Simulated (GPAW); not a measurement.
## PbI2 (P-3m1): G0W0 on several meshes in GPAW

Aim: the GW shift of PbI2 (P-3m1) against the k mesh.

Program: GPAW 26.7.0. Level of theory: PBE and many-body steps on it, plane waves. Results are calculated unless marked as measured.

Most raw output is cut from this account.

**1. The starting structure**

It takes space group P-3m1 (No. 164, trigonal). Conventional cell: a = 4.555 Å, b = 4.555 Å, c = 6.977 Å, α = 90.00°, β = 90.00°, γ = 120.00°. Nearest to Pb lie 6 I at 3.21 Å. I has 3 Pb at 3.21 Å nearest. Farther neighbours and most contacts between anions are not listed.

Structure file:

```cif
data_structure
_symmetry_space_group_name_H-M 'P-3m1'
_symmetry_Int_Tables_number 164
_cell_length_a 4.5550
_cell_length_b 4.5550
_cell_length_c 6.9770
_cell_angle_alpha 90.000
_cell_angle_beta 90.000
_cell_angle_gamma 120.000
_cell_volume 125.36
loop_
_atom_site_label
_atom_site_type_symbol
_atom_site_symmetry_multiplicity
_atom_site_Wyckoff_symbol
_atom_site_fract_x
_atom_site_fract_y
_atom_site_fract_z
_atom_site_occupancy
Pb1 Pb 1 a 0.00000 0.00000 0.00000 1
I1 I 2 d 0.33333 0.66667 0.26500 1
```

The cell and positions come from the Crystallography Open Database and are kept as given unless a step says otherwise. Spin-orbit coupling is left out unless a step names it.

**2. Empty states on the mesh, 3×3×2 mesh, 431 bands**

This step: GPAW 26.7.0; DFT, PBE, plane waves, PAW.

The sums over transitions need many empty states on a uniform mesh; this step solves for them.

Contents of run.py:

```python
import json
import numpy as np
from gpaw.mpi import world
from gpaw import GPAW

calc = GPAW('gs.gpw').fixed_density(kpts={'size': (3, 3, 2), 'gamma': True},
    parallel={'domain': 1, 'band': 1},
    txt='nscf.txt')
calc.diagonalize_full_hamiltonian(nbands=431)
calc.write('full.gpw', mode='all')
res = {}
kpts = calc.get_ibz_k_points()
res['kpts'] = kpts
res['eigenvalues'] = [calc.get_eigenvalues(kpt=k) for k in range(len(kpts))]
res['n_electrons'] = calc.get_number_of_electrons()

if world.rank == 0:
    with open('result.json', 'w') as f:
        json.dump(res, f, default=lambda x: x.tolist())
```

Run with:

```
mpirun -n 4 gpaw python run.py
```

Wall time 45 s (4 MPI ranks of Arm Neoverse V1, shared host); peak memory 2.6 GiB; 3 min of CPU time.

Numbers from this step:

| Property | Result |
| --- | --- |
| gap | 2.196 eV |
| k of the valence top | 0, 0, 0.5 |
| k of the conduction bottom | 0, 0, 0.5 |
| least direct gap | 2.196 eV |
| k points computed | 6 |
| lowest point of the top converged band, above the valence top | 122.2808 eV |

On this mesh the gap is 2.196 eV.

**3. 3×3×2**

Now the one-shot GW correction: screening in the RPA, then the self-energy of the levels asked for.

This step: G0W0 on PBE, plane waves, PAW.

Contents of run.py:

```python
import json
import numpy as np
from gpaw.mpi import world
from gpaw.response.g0w0 import G0W0

gw = G0W0('full.gpw',
    filename='gw',
    kpts=[0, 1],
    bands=(12, 16),
    ecut=39,
    nbands=69,
    integrate_gamma='WS',
    ppa=True)
gw.calculate()
res = {mode: {k: v for k, v in r.items() if k != 'sigma_eskwn'}
       for mode, r in gw.all_results.items()}

if world.rank == 0:
    with open('result.json', 'w') as f:
        json.dump(res, f, default=lambda x: x.tolist())
```

Run with:

```
mpirun -n 4 gpaw python run.py
```

Wall time 12 s (4 MPI ranks); peak memory 1.2 GiB.

This step gave:

```
G0W0 gap on the points computed              : 2.836 eV
least direct G0W0 gap on the computed points : 2.836 eV
Z at the valence top                         : 0.8022
Z at the conduction bottom                   : 0.8186
starting gap on the mesh                     : 2.196 eV
k of the valence top                         : 0, 0, 0.5
k of the conduction bottom                   : 0, 0, 0.5
```

The gap on the mesh goes from 2.20 eV to 2.84 eV, a correction of +0.64 eV.

**4. Empty states on the mesh, 3×3×4 mesh, 79 bands**

This step: DFT, PBE, plane waves, PAW.

Contents of run.py:

```python
import json
import numpy as np
from gpaw.mpi import world
from gpaw import GPAW

calc = GPAW('gs.gpw').fixed_density(kpts={'size': (3, 3, 4), 'gamma': True},
    nbands=92,
    convergence={'bands': 79},
    txt='nscf.txt')
calc.write('full.gpw', mode='all')
res = {}
kpts = calc.get_ibz_k_points()
res['kpts'] = kpts
res['eigenvalues'] = [calc.get_eigenvalues(kpt=k) for k in range(len(kpts))]
res['n_electrons'] = calc.get_number_of_electrons()

if world.rank == 0:
    with open('result.json', 'w') as f:
        json.dump(res, f, default=lambda x: x.tolist())
```

Run with:

```
mpirun -n 4 gpaw python run.py
```

The job ended after 22 s (4 MPI ranks; peak memory 0.73 GiB).

Numbers from this step:

```yaml
gap: 2.196 eV
k_of_the_valence_top: 0, 0, 0.5
k_of_the_conduction_bottom: 0, 0, 0.5
least_direct_gap: 2.196 eV
k_points_computed: 10
lowest_point_of_the_top_converged_band_above_the_valence_top: 33.87 eV
```

On this mesh the gap is 2.196 eV.

**5. 3×3×4**

This step: G0W0 on PBE, plane waves, PAW.

Contents of run.py:

```python
import json
import numpy as np
from gpaw.mpi import world
from gpaw.response.g0w0 import G0W0

gw = G0W0('full.gpw',
    filename='gw',
    kpts=[0, 2],
    bands=(12, 16),
    ecut=39,
    nbands=69,
    integrate_gamma='WS',
    ppa=True)
gw.calculate()
res = {mode: {k: v for k, v in r.items() if k != 'sigma_eskwn'}
       for mode, r in gw.all_results.items()}

if world.rank == 0:
    with open('result.json', 'w') as f:
        json.dump(res, f, default=lambda x: x.tolist())
```

Run with:

```
mpirun -n 4 gpaw python run.py
```

Elapsed: 27 s, on 4 MPI ranks; peak memory 1.4 GiB.

Numbers from this step:

| Quantity | Value |
| --- | --- |
| G0W0 gap on the points computed | 2.855 eV |
| least direct G0W0 gap on the computed points | 2.855 eV |
| Z at the valence top | 0.8031 |
| Z at the conduction bottom | 0.8196 |
| starting gap on the mesh | 2.196 eV |
| k of the valence top | 0, 0, 0.5 |
| k of the conduction bottom | 0, 0, 0.5 |

Against G0W0 in GPAW (3×3×2 mesh, 69 bands, screening to 39 eV, Godby-Needs plasmon pole), the gap moves by +0.019 eV.

**6. The runs together**

Times are wall times on 4 MPI ranks of Arm Neoverse V1, shared host, good to a factor of about two.

| run | mesh | bands | screening cutoff (eV) | DFT gap (eV) | gap on the mesh (eV) | direct (eV) | time |
| --- | --- | --- | --- | --- | --- | --- | --- |
| 3×3×2 | 3×3×2 | 69 | 39 | 2.196 | 2.836 | 2.836 | 12 s |
| 3×3×4 | 3×3×4 | 69 | 39 | 2.196 | 2.855 | 2.855 | 27 s |

**7. Results**

```json
{
  "3×3×2": "2.836 eV",
  "3×3×4": "2.855 eV",
  "known limits": "not at the basis limit; no spin-orbit coupling; coarse k mesh"
}
```

**Reading.** 3×3×4: +0.019 eV against 3×3×2. Bands and cutoff are finite, so the gap is not at the basis limit. The miss can reach some tenths of an eV and take either sign; the mesh is an error of its own. These stock PAW sets were not made for GW; the filled d or f shell of I lies in the frozen core, which bears on start and correction. In the G0W0 runs levels were corrected at 2 k points alone, so a gap called «on the mesh» is the least over those, and an edge elsewhere would be missed. The 3×3×2 mesh is coarse for this cell, which bears on the long-range parts of exchange and screening. Mesh or cutoff lie under what a gap needs, so these runs test behaviour and cost; their gaps are not to be quoted. Where an edge is built on 6p states of lead, bismuth or thallium, scalar-relativistic gaps usually stand too wide, by a few tenths to over one eV. The many-body steps are scalar-relativistic: spin-orbit coupling is not in them.

[Paths, hosts, dates, memory and timing lines, banners, echoed tables and standing remarks are left out of the program output.]

[Logs are printed without paths, hosts, clocks, repeated set-up lines and the standing remarks that a program may print on its own settings, such as how far it seeks lower states.]

[Runs of the session that timed out or met a known fault of the program may be left out.]

[Hosts, paths, dates, database ids (printed as entryN), source tags and the programs' standing remarks are cut or masked in the printed files.]
